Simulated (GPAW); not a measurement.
**A GW chain in GPAW: CaF2 (Fm-3m)**

The structure is cubic, space group Fm-3m (No. 225). Conventional cell: a = 5.462 Å, b = 5.462 Å, c = 5.462 Å, α = 90.00°, β = 90.00°, γ = 90.00°. Nearest to Ca lie 8 F at 2.37 Å. Nearest to F lie 4 Ca at 2.37 Å. Farther neighbours and most contacts between anions are not listed.

```xyz
3
Lattice="0.0000 2.7310 2.7310 2.7310 0.0000 2.7310 2.7310 2.7310 0.0000" Properties=species:S:1:pos:R:3 pbc="T T T"
Ca    0.0000    0.0000    0.0000
F     1.3655    1.3655    1.3655
F     4.0965    4.0965    4.0965
```

| Item | Value |
| --- | --- |
| method | DFT, LDA, plane waves, PAW (and 1 further level or step) |
| program | GPAW 26.7.0 |
| settings of one run | cutoff 600 eV, GPAW PAW setups 1.2.1 data release, 4×4×4 k-mesh, nbands 102 |
| cost | 4 runs, 51 s in all on 4 MPI ranks of Arm Neoverse V1, shared host (the runs of this entry) |
| notes | The cell and positions come from the Crystallography Open Database and are kept as given unless a step says otherwise. Bands and cutoff are finite, so the gap is not at the basis limit. The miss can reach some tenths of an eV and take either sign; the mesh is an error of its own. The 4×4×4 mesh is coarse for this cell, which bears on the long-range parts of exchange and screening. |
| LDA gap | 6.90 eV, indirect |
| G0W0 gap on the mesh | 10.27 eV |
| GW settings | 4×4×4 mesh, 92 bands, screening to 100 eV, Godby-Needs plasmon pole |
| known limits | not at the basis limit; coarse k mesh |

G0W0 moves the gap on the mesh from 6.90 eV to 10.27 eV (+3.37 eV), with Z of 0.81 and 0.89 at the edges. Only 2 of the mesh's irreducible points were corrected, so a valley elsewhere could overtake.

[Paths, hosts, dates, memory and timing lines, banners, echoed tables and standing remarks are left out of the program output.]

[Logs are printed without paths, hosts, clocks, repeated set-up lines and the standing remarks that a program may print on its own settings, such as how far it seeks lower states.]

[Runs of the session that timed out or met a known fault of the program may be left out.]

[Hosts, paths, dates, database ids (printed as entryN), source tags and the programs' standing remarks are cut or masked in the printed files.]
